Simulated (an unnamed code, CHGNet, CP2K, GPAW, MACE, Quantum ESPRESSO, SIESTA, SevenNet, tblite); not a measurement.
# Running H11C3IN2 (P2_1/c) (68 atoms) with CP2K, part 2 of 3

How do the settings of CP2K change the result for H11C3IN2 (P2_1/c) (68 atoms)? A plane-wave run serves as the yardstick.

Program: CP2K 2026.2; the method stands at each step. Banners, paths, timers and routine set-up lines are dropped from the logs unmarked, and long logs keep their key lines alone; longer cuts are marked.

So far. Step 2 (PBE, DZVP-UZH, 600/50 Ry, diagonalisation): Forces lie 6.4 % from the reference's. Step 3 (PBE, SZV-MOLOPT-SR, 600/50 Ry, TRS4 filter 1e-05, SCF …): Against the first run (6.4 %), the force difference from the reference is 67 % (7 SCF steps against 18).

### Step 4. PBE, SZV-MOLOPT-SR, 600/50 Ry, TRS4 filter 1e-03, SCF 1e-04

Method: Kohn-Sham DFT, PBE, GTH-PBE pseudopotentials, Gaussian and plane waves, SZV-MOLOPT-SR-GTH, linear-scaling purification of the density matrix.

Input file input.inp:

```
&GLOBAL
  PROJECT cell
  RUN_TYPE ENERGY_FORCE
  PRINT_LEVEL LOW
&END GLOBAL
&FORCE_EVAL
  METHOD QS
  STRESS_TENSOR ANALYTICAL
  &DFT
    BASIS_SET_FILE_NAME BASIS_MOLOPT
    POTENTIAL_FILE_NAME GTH_POTENTIALS
    &MGRID
      CUTOFF 600
      REL_CUTOFF 50
      NGRIDS 5
    &END MGRID
    &QS
      EPS_DEFAULT 1.0E-10
      LS_SCF T
    &END QS
    &LS_SCF
      PURIFICATION_METHOD TRS4
      EPS_FILTER 1.0E-03
      EPS_SCF 1.0E-04
      MAX_SCF 60
      S_PRECONDITIONER ATOMIC
      MIXING_FRACTION 0.45
      REPORT_ALL_SPARSITIES F
    &END LS_SCF
    &XC
      &XC_FUNCTIONAL PBE
      &END XC_FUNCTIONAL
    &END XC
    &PRINT
      &MULLIKEN ON
      &END MULLIKEN
    &END PRINT
  &END DFT
  &SUBSYS
    &CELL
      A 5.01520 0.00000 0.00000
      B 0.00000 10.14700 0.00000
      C -3.40914 0.00000 14.09395
    &END CELL
    &COORD
      H -0.88259 9.49394 4.13249
      H 4.14741 4.38168 2.94113
      H 2.43981 0.70014 9.93116
      H -2.53404 5.75284 11.18750
      H 3.15160 0.01076 5.28439
      H 0.13662 5.06386 1.74511
      H -1.56780 10.13097 8.80703
      H 1.42027 5.10983 12.38915
      H -0.43663 9.33494 5.73455
      H 3.76171 4.28244 1.31158
      H 2.07273 0.80760 8.36293
      H -2.15551 5.90880 12.81662
      H 3.18797 3.65485 4.91259
      H 0.12840 8.71840 2.12579
      H -1.61626 6.52026 9.17262
      H 1.50557 1.47548 11.96435
      H -0.38719 4.40299 5.20856
      H 3.72278 9.51352 1.84490
      H 2.00883 5.69815 8.88920
      H -2.13006 0.63561 12.22129
[... 44 atom lines left out ...]
      N 3.73261 4.39182 4.69681
      N -0.45401 9.49353 2.31690
      N -2.16447 5.66050 9.41208
      N 2.04790 0.61704 11.74646
    &END COORD
    &KIND H
      BASIS_SET SZV-MOLOPT-SR-GTH-q1
      POTENTIAL GTH-PBE-q1
    &END KIND
    &KIND C
      BASIS_SET SZV-MOLOPT-SR-GTH-q4
      POTENTIAL GTH-PBE-q4
    &END KIND
    &KIND I
      BASIS_SET SZV-MOLOPT-SR-GTH-q7
      POTENTIAL GTH-PBE-q7
    &END KIND
    &KIND N
      BASIS_SET SZV-MOLOPT-SR-GTH-q5
      POTENTIAL GTH-PBE-q5
    &END KIND
  &END SUBSYS
  &PRINT
    &FORCES ON
    &END FORCES
    &STRESS_TENSOR ON
    &END STRESS_TENSOR
  &END PRINT
&END FORCE_EVAL
```

Started as:

```bash
$ OMP_NUM_THREADS=1 cp2k.psmp -i input.inp > output.txt
```

Numbers of over 12 decimals in the logs are rounded to 6 here.

Log:

```text
CP2K| version string:                                       CP2K version 2026.2
 CP2K| Input file name                                                 input.inp
 GLOBAL| Basis set file name                                        BASIS_MOLOPT
 GLOBAL| Potential file name                                      GTH_POTENTIALS
 GLOBAL| Run type                                                   ENERGY_FORCE
 GLOBAL| Total number of message passing processes                             1
 GLOBAL| Number of threads for this process                                    1
 TOTAL NUMBERS AND MAXIMUM NUMBERS
  Total number of            - Atomic kinds:                                   4
                             - Atoms:                                         68
[... lines left out ...]
 Re-scaling the density matrix to get the right number of electrons
[... lines left out ...]
 SCF run converged in     4 steps.
 !-----------------------------------------------------------------------------!
                     Mulliken Population Analysis
 #  Atom  Element  Kind  Atomic population                           Net charge
       1     H        1          0.655684                              0.344316
       2     H        1          0.652719                              0.347281
       3     H        1          0.656088                              0.343912
[...]
67     N        4          5.549463                             -0.549463
      68     N        4          5.560044                             -0.560044
 # Total charge                            160.100606                 -0.100606
 !-----------------------------------------------------------------------------!
 ENERGY| Total FORCE_EVAL ( QS ) energy [hartree]           -218.978524
 FORCES| Atomic forces [hartree/bohr]
 FORCES|   Atom     x               y               z               |f|
 FORCES|      1  3.08852764E-02  1.18637694E-02 -9.03762897E-02   9.62420026E-02
 FORCES|      2 -3.44755114E-02  1.60991265E-02  1.02928241E-01   1.09735890E-01
 FORCES|      3 -4.24595248E-02 -1.32721816E-02  1.32050143E-01   1.39342033E-01
[...]
FORCES|     67  3.92469216E-02  2.04273143E-02  4.98264258E-02   6.66353415E-02
 FORCES|     68 -6.90377086E-02 -5.13268463E-04 -6.14264008E-02   9.24103423E-02
 FORCES| Sum     9.50906082E-05  7.03261877E-05  7.91208498E-04
 FORCES| Total atomic force                                       7.99999302E-04
 STRESS| Analytical stress tensor [bar]
 STRESS|                        x                   y                   z
 STRESS|      x        1.08591466036E+05  -8.32979866695E+02   1.62596339751E+03
 STRESS|      y       -8.32979866695E+02   8.50890408154E+04  -4.24482400266E+02
 STRESS|      z        1.62596339751E+03  -4.24482400266E+02   4.37816620584E+04
 STRESS| 1/3 Trace                                             7.91540563032E+04
```

Compared with the plane-wave run:

| Item | Value |
| --- | --- |
| r.m.s. force component | 2.01 eV/Å |
| r.m.s. difference of force components | 912 meV/Å |
| longest difference of force vectors | 3304 meV/Å |
| force difference over r.m.s. force | 65.91 % |
| slope of forces against the reference's | 1.338 |
| correlation of force components | 0.9209 |
| pressure | 7.915 GPa |
| pressure difference | 4.144 GPa |
| energy less the same-level run's | 20.84 meV/atom |
| r.m.s. force difference from the same-level run | 158.4 meV/Å |

This is a coarse setting, run to see what it loses.

Against the first run (6.4 %), the force difference from the reference is 66 % (4 SCF steps against 18).

### Step 5. PBE, SZV-MOLOPT-SR, 600/50 Ry, diagonalisation

Method: Kohn-Sham DFT, PBE, GTH-PBE pseudopotentials, Gaussian and plane waves, SZV-MOLOPT-SR-GTH, diagonalisation.

input.inp, as its differences from that of step 4:

```diff
@@ -17,14 +17,26 @@
     &QS
-      EPS_DEFAULT 1.0E-10
-      LS_SCF T
+      EPS_DEFAULT 1.0E-12
     &END QS
-    &LS_SCF
-      PURIFICATION_METHOD TRS4
-      EPS_FILTER 1.0E-03
-      EPS_SCF 1.0E-04
-      MAX_SCF 60
-      S_PRECONDITIONER ATOMIC
-      MIXING_FRACTION 0.45
-      REPORT_ALL_SPARSITIES F
-    &END LS_SCF
+    &SCF
+      SCF_GUESS ATOMIC
+      EPS_SCF 1.0E-06
+      MAX_SCF 200
+      ADDED_MOS 14
+      &DIAGONALIZATION
+        ALGORITHM STANDARD
+      &END DIAGONALIZATION
+      &SMEAR ON
+        METHOD FERMI_DIRAC
+        ELECTRONIC_TEMPERATURE [K] 580
+      &END SMEAR
+      &MIXING
+        METHOD BROYDEN_MIXING
+        ALPHA 0.3
+        NBROYDEN 8
+      &END MIXING
+      &PRINT
+        &RESTART OFF
+        &END RESTART
+      &END PRINT
+    &END SCF
     &XC
@@ -36,2 +48,13 @@
       &END MULLIKEN
+      &LOWDIN ON
+      &END LOWDIN
+      &MO ON
+        EIGENVALUES T
+        OCCUPATION_NUMBERS T
+        MO_INDEX_RANGE 69 92
+        &EACH
+          QS_SCF 0
+        &END EACH
+        ADD_LAST NUMERIC
+      &END MO
     &END PRINT
```

Log:

```text
CP2K| version string:                                       CP2K version 2026.2
 CP2K| Input file name                                                 input.inp
 GLOBAL| Basis set file name                                        BASIS_MOLOPT
 GLOBAL| Potential file name                                      GTH_POTENTIALS
 GLOBAL| Run type                                                   ENERGY_FORCE
 GLOBAL| Total number of message passing processes                             1
 GLOBAL| Number of threads for this process                                    1
[... lines left out ...]
                        Smear method:                                FERMI_DIRAC
[... lines left out ...]
 Number of electrons:                                                        160
[... lines left out ...]
  Step     Update method    Convergence         Total energy    Change
[... lines left out ...]
  *** SCF run converged in    21 steps ***
[... lines left out ...]
  Fermi energy:                                                 0.223434
  Total energy:                                              -219.030588
  Total energy (extrapolated to T->0):                       -219.030588
[... lines left out ...]
 MO| E(Fermi):            0.223434 a.u.          6.079948 eV
[... lines left out ...]
      67     N        4          5.375541                             -0.375541
      68     N        4          5.391330                             -0.391330
 # Total charge                            160.000000                 -0.000000
 ENERGY| Total FORCE_EVAL ( QS ) energy [hartree]           -219.030590
 FORCES| Atomic forces [hartree/bohr]
 FORCES|   Atom     x               y               z               |f|
 FORCES|      1  3.13681678E-02  1.19790420E-02 -9.17423389E-02   9.76939923E-02
 FORCES|      2 -3.47167407E-02  1.63640826E-02  1.02884916E-01   1.09810479E-01
 FORCES|      3 -4.61624210E-02 -1.38911376E-02  1.41760372E-01   1.49732882E-01
[...]
FORCES|     67  3.89781711E-02  1.81504330E-02  4.82773147E-02   6.46485511E-02
 FORCES|     68 -6.79704689E-02 -3.73930981E-04 -6.44085085E-02   9.36406986E-02
 FORCES| Sum     9.14351838E-05  4.64552399E-05  7.71805116E-04
 FORCES| Total atomic force                                       7.78589506E-04
 STRESS| Analytical stress tensor [bar]
 STRESS|                        x                   y                   z
 STRESS|      x        1.05683259863E+05  -2.82228743690E+03   2.19761819934E+03
 STRESS|      y       -2.82228743690E+03   7.91000165792E+04  -1.12288482903E+02
 STRESS|      z        2.19761819934E+03  -1.12288482903E+02   4.16370802635E+04
 STRESS| 1/3 Trace                                             7.54734522353E+04
```

Numbers from this run, and their distance from the reference:

* r.m.s. force component: 2.052 eV/Å
* r.m.s. difference of force components: 930 meV/Å
* longest difference of force vectors: 3770 meV/Å
* force difference over r.m.s. force: 67.21 %
* slope of forces against the reference's: 1.374
* correlation of force components: 0.9265
* gap (highest filled to lowest empty level): 5.531 eV
* gap difference: 1.166 eV
* pressure: 7.547 GPa
* pressure difference: 3.776 GPa

This is a coarse setting, run to see what it loses.

Against the first run (6.4 %), the force difference from the reference is 67 %, with 140 basis functions against 532; this set comes with other potentials too, so the change isn't the basis's alone.

### Step 6. PBE, TZVP-UZH, 600/50 Ry, diagonalisation

Method: Kohn-Sham DFT, PBE, GTH-PBE pseudopotentials, Gaussian and plane waves, TZVP-MOLOPT (UZH set), diagonalisation.

input.inp, as its differences from that of step 5:

```diff
@@ -9,4 +9,4 @@
   &DFT
-    BASIS_SET_FILE_NAME BASIS_MOLOPT
-    POTENTIAL_FILE_NAME GTH_POTENTIALS
+    BASIS_SET_FILE_NAME BASIS_MOLOPT_UZH
+    POTENTIAL_FILE_NAME POTENTIAL_UZH
     &MGRID
@@ -71,3 +71,3 @@
     &KIND H
-      BASIS_SET SZV-MOLOPT-SR-GTH-q1
+      BASIS_SET TZVP-MOLOPT-PBE-GTH-q1
       POTENTIAL GTH-PBE-q1
@@ -75,3 +75,3 @@
     &KIND C
-      BASIS_SET SZV-MOLOPT-SR-GTH-q4
+      BASIS_SET TZVP-MOLOPT-PBE-GTH-q4
       POTENTIAL GTH-PBE-q4
@@ -79,3 +79,3 @@
     &KIND I
-      BASIS_SET SZV-MOLOPT-SR-GTH-q7
+      BASIS_SET TZVP-MOLOPT-PBE-GTH-q7
       POTENTIAL GTH-PBE-q7
@@ -83,3 +83,3 @@
     &KIND N
-      BASIS_SET SZV-MOLOPT-SR-GTH-q5
+      BASIS_SET TZVP-MOLOPT-PBE-GTH-q5
       POTENTIAL GTH-PBE-q5
```

Started as:

```bash
$ OMP_NUM_THREADS=1 mpirun -np 4 cp2k.psmp -i input.inp > output.txt
```

Log:

```text
CP2K| version string:                                       CP2K version 2026.2
 CP2K| Input file name                                                 input.inp
 GLOBAL| Basis set file name                                    BASIS_MOLOPT_UZH
 GLOBAL| Potential file name                                       POTENTIAL_UZH
 GLOBAL| Run type                                                   ENERGY_FORCE
 GLOBAL| Total number of message passing processes                             4
 GLOBAL| Number of threads for this process                                    1
[... lines left out ...]
                        Smear method:                                FERMI_DIRAC
[... lines left out ...]
 Number of electrons:                                                        160
[... lines left out ...]
  Step     Update method    Convergence         Total energy    Change
[... lines left out ...]
  *** SCF run converged in    18 steps ***
[... lines left out ...]
  Fermi energy:                                                 0.105891
  Total energy:                                              -219.973104
  Total energy (extrapolated to T->0):                       -219.973104
[... lines left out ...]
 MO| E(Fermi):            0.105891 a.u.          2.881444 eV
[... lines left out ...]
      67     N        4          4.483997                              0.516003
      68     N        4          4.469748                              0.530252
 # Total charge                            160.000000                 -0.000000
 ENERGY| Total FORCE_EVAL ( QS ) energy [hartree]           -219.973106
 FORCES| Atomic forces [hartree/bohr]
 FORCES|   Atom     x               y               z               |f|
 FORCES|      1  1.17489175E-02  6.23884808E-03 -3.70292635E-02   3.93462405E-02
 FORCES|      2 -1.38661618E-02  1.16084395E-02  4.45013332E-02   4.80353512E-02
 FORCES|      3 -2.22567994E-02 -9.92742615E-03  7.53498352E-02   7.91929074E-02
[...]
FORCES|     67  3.98552509E-02  1.04858697E-02  1.97558804E-02   4.57021804E-02
 FORCES|     68 -6.06407686E-02 -3.98757416E-03 -3.72526916E-02   7.12808992E-02
 FORCES| Sum     1.19987395E-04  5.98444029E-05  1.78416734E-04
 FORCES| Total atomic force                                       2.23183463E-04
 STRESS| Analytical stress tensor [bar]
 STRESS|                        x                   y                   z
 STRESS|      x        6.21528853190E+04  -1.72716998329E+03   3.23107836890E+03
 STRESS|      y       -1.72716998329E+03   2.16096991927E+04  -1.03852134136E+02
 STRESS|      z        3.23107836890E+03  -1.03852134136E+02   4.38024158720E+04
 STRESS| 1/3 Trace                                             4.25216667946E+04
```

Against the reference:

* r.m.s. force component: 1.41 eV/Å
* r.m.s. difference of force components: 50.41 meV/Å
* longest difference of force vectors: 181.4 meV/Å
* force difference over r.m.s. force: 3.643 %
* slope of forces against the reference's: 1.019
* correlation of force components: 0.9995
* gap (highest filled to lowest empty level): 4.537 eV
* gap difference: 0.1717 eV
* pressure: 4.252 GPa
* pressure difference: 0.4807 GPa

Against the first run (6.4 %), the force difference from the reference is 3.6 %, with 672 basis functions against 532: the larger basis brings the forces nearer.

### Step 7. PBE, SZV-MOLOPT-SR, 600/50 Ry, TRS4 filter 1e-07, SCF 1e-07

Method: Kohn-Sham DFT, PBE, GTH-PBE pseudopotentials, Gaussian and plane waves, SZV-MOLOPT-SR-GTH, linear-scaling purification of the density matrix.

Input file input.inp:

```
&GLOBAL
  PROJECT cell
  RUN_TYPE ENERGY_FORCE
  PRINT_LEVEL LOW
&END GLOBAL
&FORCE_EVAL
  METHOD QS
  STRESS_TENSOR ANALYTICAL
  &DFT
    BASIS_SET_FILE_NAME BASIS_MOLOPT
    POTENTIAL_FILE_NAME GTH_POTENTIALS
    &MGRID
      CUTOFF 600
      REL_CUTOFF 50
      NGRIDS 5
    &END MGRID
    &QS
      EPS_DEFAULT 1.0E-10
      LS_SCF T
    &END QS
    &LS_SCF
      PURIFICATION_METHOD TRS4
      EPS_FILTER 1.0E-07
      EPS_SCF 1.0E-07
      MAX_SCF 60
      S_PRECONDITIONER ATOMIC
      MIXING_FRACTION 0.45
      REPORT_ALL_SPARSITIES F
    &END LS_SCF
    &XC
      &XC_FUNCTIONAL PBE
      &END XC_FUNCTIONAL
    &END XC
    &PRINT
      &MULLIKEN ON
      &END MULLIKEN
    &END PRINT
  &END DFT
  &SUBSYS
    &CELL
      A 5.01520 0.00000 0.00000
      B 0.00000 10.14700 0.00000
      C -3.40914 0.00000 14.09395
    &END CELL
    &COORD
      SCALED
[... 68 atom lines left out: the same atoms as in the first run ...]
    &END COORD
    &KIND H
      BASIS_SET SZV-MOLOPT-SR-GTH-q1
      POTENTIAL GTH-PBE-q1
    &END KIND
    &KIND C
      BASIS_SET SZV-MOLOPT-SR-GTH-q4
      POTENTIAL GTH-PBE-q4
    &END KIND
    &KIND I
      BASIS_SET SZV-MOLOPT-SR-GTH-q7
      POTENTIAL GTH-PBE-q7
    &END KIND
    &KIND N
      BASIS_SET SZV-MOLOPT-SR-GTH-q5
      POTENTIAL GTH-PBE-q5
    &END KIND
  &END SUBSYS
  &PRINT
    &FORCES ON
    &END FORCES
    &STRESS_TENSOR ON
    &END STRESS_TENSOR
  &END PRINT
&END FORCE_EVAL
```

Started as:

```bash
$ OMP_NUM_THREADS=1 cp2k.psmp -i input.inp > output.txt
```

Log:

```text
CP2K| version string:                                       CP2K version 2026.2
 CP2K| Input file name                                                 input.inp
 GLOBAL| Basis set file name                                        BASIS_MOLOPT
 GLOBAL| Potential file name                                      GTH_POTENTIALS
 GLOBAL| Run type                                                   ENERGY_FORCE
 GLOBAL| Total number of message passing processes                             1
 GLOBAL| Number of threads for this process                                    1
[... lines left out ...]
 Re-scaling the density matrix to get the right number of electrons
[... lines left out ...]
 SCF run converged in     8 steps.
[... lines left out ...]
      68     N        4          5.559362                             -0.559362
 # Total charge                            159.999999                  0.000001
 !-----------------------------------------------------------------------------!
 ENERGY| Total FORCE_EVAL ( QS ) energy [hartree]           -219.030607
 FORCES| Atomic forces [hartree/bohr]
 FORCES|   Atom     x               y               z               |f|
 FORCES|      1  3.13701531E-02  1.19838518E-02 -9.17395321E-02   9.76925839E-02
 FORCES|      2 -3.47168688E-02  1.63698648E-02  1.02880866E-01   1.09807587E-01
 FORCES|      3 -4.61572420E-02 -1.38963644E-02  1.41739740E-01   1.49712236E-01
[...]
FORCES|     67  3.89694889E-02  1.81502531E-02  4.83208873E-02   6.46758139E-02
 FORCES|     68 -6.79851509E-02 -3.65941493E-04 -6.44657061E-02   9.36906714E-02
 FORCES| Sum     9.14998153E-05  4.66482966E-05  7.72908204E-04
 FORCES| Total atomic force                                       7.79702104E-04
 STRESS| Analytical stress tensor [bar]
 STRESS|                        x                   y                   z
 STRESS|      x        1.05725346644E+05  -2.82244942619E+03   2.18436714818E+03
 STRESS|      y       -2.82244942619E+03   7.91266754069E+04  -1.10992658848E+02
 STRESS|      z        2.18436714818E+03  -1.10992658848E+02   4.16755790427E+04
 STRESS| 1/3 Trace                                             7.55092003645E+04
```

Compared with the plane-wave run:

```yaml
r_m_s_force_component: 2.052 eV/Å
r_m_s_difference_of_force_components: 929.7 meV/Å
longest_difference_of_force_vectors: 3769 meV/Å
force_difference_over_r_m_s_force: 67.19 %
slope_of_forces_against_the_reference_s: 1.374
correlation_of_force_components: 0.9265
pressure: 7.551 GPa
pressure_difference: 3.779 GPa
energy_less_the_same_level_run_s: -0.0067 meV/atom
r_m_s_force_difference_from_the_same_level_run: 0.972 meV/Å
```

This is a coarse setting, run to see what it loses.

Against the first run (6.4 %), the force difference from the reference is 67 % (8 SCF steps against 18).

(Continued in part 3 of 3.)

[Also dropped from logs without a mark: logging warnings of Python, and SIESTA's first energy breakdown and zero terms.]

[Logs are printed without paths, hosts, clocks, repeated set-up lines and the standing remarks that a program may print on its own settings, such as how far it seeks lower states.]

[Hosts, paths, dates, database ids (printed as entryN), source tags and the programs' standing remarks are cut or masked in the printed files.]

[This study's Quantum ESPRESSO runs used version 7.5.]
